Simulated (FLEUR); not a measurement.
Records of electronic-structure calculations.

**GdCo5: which magnetic order is lowest**

It takes space group P6/mmm (No. 191, hexagonal). Conventional cell: a = 4.960 Å, b = 4.960 Å, c = 3.989 Å, α = 90.00°, β = 90.00°, γ = 120.00°. Nearest to Gd lie 18 Co at 2.86 to 3.18 Å. Nearest to Co lie 8 Co at 2.46 to 2.48 Å and 4 Gd at 3.18 Å. Nearest to Co lie 9 Co at 2.46 to 2.86 Å and 3 Gd at 2.86 Å. Farther neighbours are not listed.

```
Gd Co
1.0
     4.96000    0.00000    0.00000
    -2.48000    4.29549    0.00000
     0.00000    0.00000    3.98900
Gd Co
1 5
Direct
  0.00000 0.00000 0.00000
  0.50000 0.00000 0.50000
  0.50000 0.50000 0.50000
  0.00000 0.50000 0.50000
  0.33333 0.66667 0.00000
  0.66667 0.33333 0.00000
```

| Quantity | Value |
| --- | --- |
| method | LDA (VWN) with U = 3.6 eV on Gd f; all-electron FLAPW, Dirac cores, scalar-relativistic bands |
| program | FLEUR MaX-R8.1 |
| settings of one run | kmax 3.63 1/bohr, gmax 10.9 1/bohr, muffin tin radii Gd: 2.8, Co: 2.26 bohr, lmax Gd: [10, 8], Co: [8, 6], hist occupations, smearing width 0.08 eV, mixer Anderson, mixing 0.05, max iterations 130, stop 0.0001 me/bohr³, collinear spin, 8×8×8 k-mesh, double counting FLL, mesh matched on, seeded occupations whole cubic f orbitals, Hund's first rule, starting moments 7 -2 -2 -2 -2 -2 μB |
| cost | 2 runs, 97 s in all on 4 MPI ranks of AMD EPYC 9R45, shared host (the runs of this entry) |
| notes | The run is spin-polarised, with a total moment of 0.20 μB a cell. Only 2 starts were tried; other patterns of signs, canted and longer-period orders were not. |
| lowest state found | ferrimagnetic (initial ferri +-----) |
| largest site spin moment | 7.26 μB |
| next finished state | ferromagnetic, 31.3 meV a seeded atom higher |

The lowest state found is ferrimagnetic, reached from the start ferri +-----, with moments up to 7.26 μB. The next finished state costs 31 meV a seeded atom.

### Magnetic state of FeO (Wuestite) from several starts

The structure is cubic, space group Fm-3m (No. 225). Conventional cell: a = 4.311 Å, b = 4.311 Å, c = 4.311 Å, α = 90.00°, β = 90.00°, γ = 90.00°. Nearest to Fe lie 6 O at 2.16 Å. O has 6 Fe at 2.16 Å nearest. Farther neighbours and most contacts between anions are not listed.

| Property | Result |
| --- | --- |
| method | PBEsol; all-electron FLAPW, Dirac cores, scalar-relativistic bands |
| program | FLEUR MaX-R8.1 |
| settings of one run | kmax 4.2 1/bohr, gmax 12.6 1/bohr, muffin tin radii Fe: 2.54, O: 1.43 bohr, lmax Fe: [10, 8], O: [6, 4], hist occupations, smearing width 0.03 eV, mixer Anderson, mixing 0.05, max iterations 130, stop 2.00e-5 me/bohr³, collinear spin, 8×8×8 k-mesh, mesh matched on, starting moments 4 0 μB |
| cost | 4 runs, 88 s in all on 4 MPI ranks of AMD EPYC 9R45, shared host (the runs of this entry) |
| notes | The database entry behind the starting cell differs from later determinations by our own check (inexact against later determinations). The run is spin-polarised, with a total moment of 4.00 μB a cell. This is the lowest of 4 finished starts, no proof of the ground state. |
| lowest state found | ferromagnetic (initial ferro +) |
| largest site spin moment | 3.67 μB |
| next finished state | antiferromagnetic, 35.6 meV a seeded atom higher |
| energy gained by spin polarisation | 1449 meV a seeded atom |

The lowest state found is ferromagnetic, reached from the start ferro +, with moments up to 3.67 μB. The next finished state costs 36 meV a seeded atom.

[Logs and program files are shortened in this print: banners, set-up blocks, solver, clock and traceback lines can be left out without a mark of their own.]

[Logs are printed without paths, hosts, clocks, repeated set-up lines and the standing remarks that a program may print on its own settings, such as how far it seeks lower states.]

[Hosts, paths, dates, database ids (printed as entryN), source tags and the programs' standing remarks are cut or masked in the printed files.]

[Where a cell is said to come from a database of computed structures, the database is the Materials Project.]
